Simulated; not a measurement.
# Collinear magnetic orders of Gd2InNi2, part 2 of 2

Wanted: the moments of Gd2InNi2 and the energy of each order that was tried.

Plane-wave spin-polarised DFT; first run at PBEsol with U = 6 eV on Gd f; each input names its own settings.

So far, largest site moment (μB): step 2 (order 1, typed as ferro ++++) 7.07; step 3 (run 2 (antiferro +−+−)) 7.06; step 4 (run 3 (antiferro q=(0,0,1/2) +−+−+−−+)) 7.06.

In doubt: couplings from runs with rigid moments are approximate, which bears on exchange couplings and what follows from them.

### 5. Order 4, typed as antiferro q=(0,1/2,0) +−+−−+−+

Level of this step: PBEsol with U = 6 eV on Gd f; plane-wave spin-polarised DFT, collinear, default PAW files, self-consistent single point.

The density is converged from the given moments; the state reached depends on that start.

The cell is doubled to 10 atoms to hold this order.

This run holds the same structure in another cell (b 7.379 → 14.757 Å, c 7.525 → 3.763 Å).

input.yaml

```yaml
crystal:
  lattice:
    - [1.93712009, -7.11978855, 0.0]
    - [3.87424018, 14.2395771, 0.0]
    - [0.0, 0.0, 3.76263584]
  atoms:
    - { symbol: Gd, position: [0.36297805, 0.318510975, 0.5], spin: 7.0 }
    - { symbol: Gd, position: [0.36297805, 0.818510975, 0.5], spin: -7.0 }
    - { symbol: Gd, position: [0.63702195, 0.181489025, 0.5], spin: 7.0 }
    - { symbol: Gd, position: [0.63702195, 0.681489025, 0.5], spin: -7.0 }
    - { symbol: In, position: [0.0, 0.0, 0.0] }
    - { symbol: In, position: [0.0, 0.5, 0.0] }
    - { symbol: Ni, position: [0.20031101, 0.399844495, 0.0], spin: -1.0 }
    - { symbol: Ni, position: [0.20031101, 0.899844495, 0.0], spin: 1.0 }
    - { symbol: Ni, position: [0.79968899, 0.100155505, 0.0], spin: -1.0 }
    - { symbol: Ni, position: [0.79968899, 0.600155505, 0.0], spin: 1.0 }
magnetization:
  spin_polarized: true
kpoints:
  mp_grid: { grid: [10, 5, 10] }
hamiltonian:
  xc: pbesol
  hubbard:
    sites: [{ species: Gd, l: f, u_eff: 6.0 }]
    projectors: ortho-atomic
scf:
  occupations: { method: fermi_dirac, width: 0.1 }
  lower_state_search: "off"
checkpoint:
  write: ground.run
  compress: false
  write_wavefunctions: false
  write_every: 100000
```

Launch:

```console
> dft run input.yaml --threads 4 --pin off --max-ram 8192MiB --backend cpu --events-out ev --progress --plain --runs-dir out
```

Numbers of over 12 decimals in the logs are rounded to 6 here.

The log of the run:

```text
[...]
Crystal: 10 atoms, lattice volume = 207.575 Å³
Basis set: ecut = 420 eV, 4071 PW (Γ)
Bands: 122, of which v1, the nominal top of the filled ones, is band 85 counted from 1 (84 counted from 0)
Symmetry: 4 space group operations
[...]
k-points: 156 of 500
[...]
Starting moments: Σ|m| = 32 μB on 8 of 10 sites
[...]
Free energy (F): -71186.963763 eV
[...]
Internal energy: -71186.739642 eV  (E = F + TS)
E sigma→0 (E₀):  -71186.851702 eV
Entropy (-TS):   -0.224120 eV (-22.412 meV/atom)
Fermi energy:    14.112702 eV
[...]
Occupation matrices written to <dir>
[key lines of the parts left out:]
SCF converged after 17 iterations
Magnetization: 0.0000 μB (85.0000 up, 85.0000 down)
```

Run time: 2.6 min. Hardware: 4 threads of Arm Neoverse V1, shared host; peak memory 5.4 GiB; 10 min of CPU time.

The run ends antiferromagnetic, with moments up to 7.06 μB; some typed moments fell under 0.15 μB, 1.18 meV an atom above the first run in free energy.

### 6. Run 5 (antiferro +−−+)

The density is converged from the given moments; the state reached depends on that start.

input.yaml, the sections that differ from step 5:

```yaml
crystal:
  lattice:
    - [1.93712009, -7.11978855, 0.0]
    - [1.93712009, 7.11978855, 0.0]
    - [0.0, 0.0, 3.76263584]
  atoms:
    - { symbol: Gd, position: [0.36297805, 0.63702195, 0.5], spin: 7.0 }
    - { symbol: Gd, position: [0.63702195, 0.36297805, 0.5], spin: -7.0 }
    - { symbol: In, position: [0.0, 0.0, 0.0] }
    - { symbol: Ni, position: [0.20031101, 0.79968899, 0.0], spin: -1.0 }
    - { symbol: Ni, position: [0.79968899, 0.20031101, 0.0], spin: 1.0 }
kpoints:
  mp_grid: { grid: [10, 10, 10] }
# magnetization, hamiltonian, scf, checkpoint: as in step 5
```

The log of the run:

```text
[...]
Crystal: 5 atoms, lattice volume = 103.788 Å³
Basis set: ecut = 420 eV, 2037 PW (Γ)
Bands: 61, of which v1, the nominal top of the filled ones, is band 43 counted from 1 (42 counted from 0)
Symmetry: 4 space group operations
[...]
k-points: 186 of 1000 (time reversal used)
[...]
Starting moments: Σ|m| = 16 μB on 4 of 5 sites
[...]
Per-site moments (μB) at R_I (Å): [(7.061720, 1.174283), (-7.061719, 1.174283), (2.234099480047983e-9, 1.176592), (0.051192, 0.989565), (-0.051193, 0.989565)]
Free energy (F): -35593.479556 eV
[...]
Internal energy: -35593.367800 eV  (E = F + TS)
E sigma→0 (E₀):  -35593.423678 eV
Entropy (-TS):   -0.111756 eV (-22.351 meV/atom)
Fermi energy:    14.116108 eV
[...]
Occupation matrices written to <dir>
[key lines of the parts left out:]
SCF converged after 18 iterations
Magnetization: -0.0000 μB (42.5000 up, 42.5000 down)
```

It took 2.3 min on 4 threads; peak memory 2.1 GiB; 9 min of CPU time.

The run ends antiferromagnetic, with moments up to 7.06 μB; some typed moments fell under 0.15 μB, 1.64 meV an atom above the first run in free energy.

### 7. Energies of the orders

Lowest of the starts tried; no proof of the ground state; magnetic atoms are those with over 0.25 μB in the lowest state with moments; «order kept» is no where a typed moment turned over or fell under 0.15 μB. Ranking, by row:

| typed order | final state | order kept | energy over the lowest (meV an atom) | energy (meV a magnetic atom) | largest moment (μB) | net moment (μB a cell) | atoms |
| --- | --- | --- | --- | --- | --- | --- | --- |
| ferro ++++ | ferromagnetic | no | 0 | 0 | 7.075 | 14.45 | 5 |
| antiferro q=(0,1/2,0) +-+--+-+ | antiferromagnetic | no | 1.179 | 2.948 | 7.065 | 0 | 10 |
| antiferro q=(0,0,1/2) +-+-+--+ | antiferromagnetic | no | 1.493 | 3.732 | 7.063 | 0 | 10 |
| antiferro +-+- | antiferromagnetic | no | 1.644 | 4.11 | 7.062 | 0 | 5 |
| antiferro +--+ | antiferromagnetic | no | 1.644 | 4.11 | 7.062 | 0 | 5 |

### 8. What came out

```json
{
 "lowest state found": "ferromagnetic (typed ferro ++++)",
 "largest site moment in that state": "7.07 μB",
 "net moment a cell in that state": "14.4 μB",
 "next state": "antiferromagnetic, 2.95 meV a magnetic atom higher"
}
```

In words: Of the runs that finished, the ferromagnetic state from the start «ferro ++++» lies lowest, with moments up to 7.07 μB, 2.9 meV a magnetic atom below the next, an antiferromagnetic state. A coupling run on the lowest state with moments reads a negative rotation (-4.5 meV a cell at q = (-0.50, -0.50, -0.50) of its cell, a point of a coarse mesh), so another order, collinear or not, may lie lower; for orders in the ranking the self-consistent energies outweigh this reading.

To bear in mind: Only free energies at a smearing of 0.1 eV are compared; with states at the Fermi level the differences shift at zero width. Only 4 distinct end states were reached, which is no proof of the ground state: further patterns and wavevectors are not in the ranking. The cell is a computed entry of a database, at its computed volume; whether it is the phase that this substance takes at low temperature was not checked, so the results belong to this structure alone. The program's own search for lower states was off in the run that this rests on. The 4f shell is half filled, so it carries no orbital moment to first order.

[Logs and program files are shortened in this print: banners, set-up blocks, solver, clock and traceback lines can be left out without a mark of their own.]

[Logs are printed without paths, hosts, clocks, repeated set-up lines and the standing remarks that a program may print on its own settings, such as how far it seeks lower states.]

[Hosts, paths, dates, database ids (printed as entryN), source tags and the programs' standing remarks are cut or masked in the printed files.]

[Where a cell is said to come from a database of computed structures, the database is the Materials Project.]
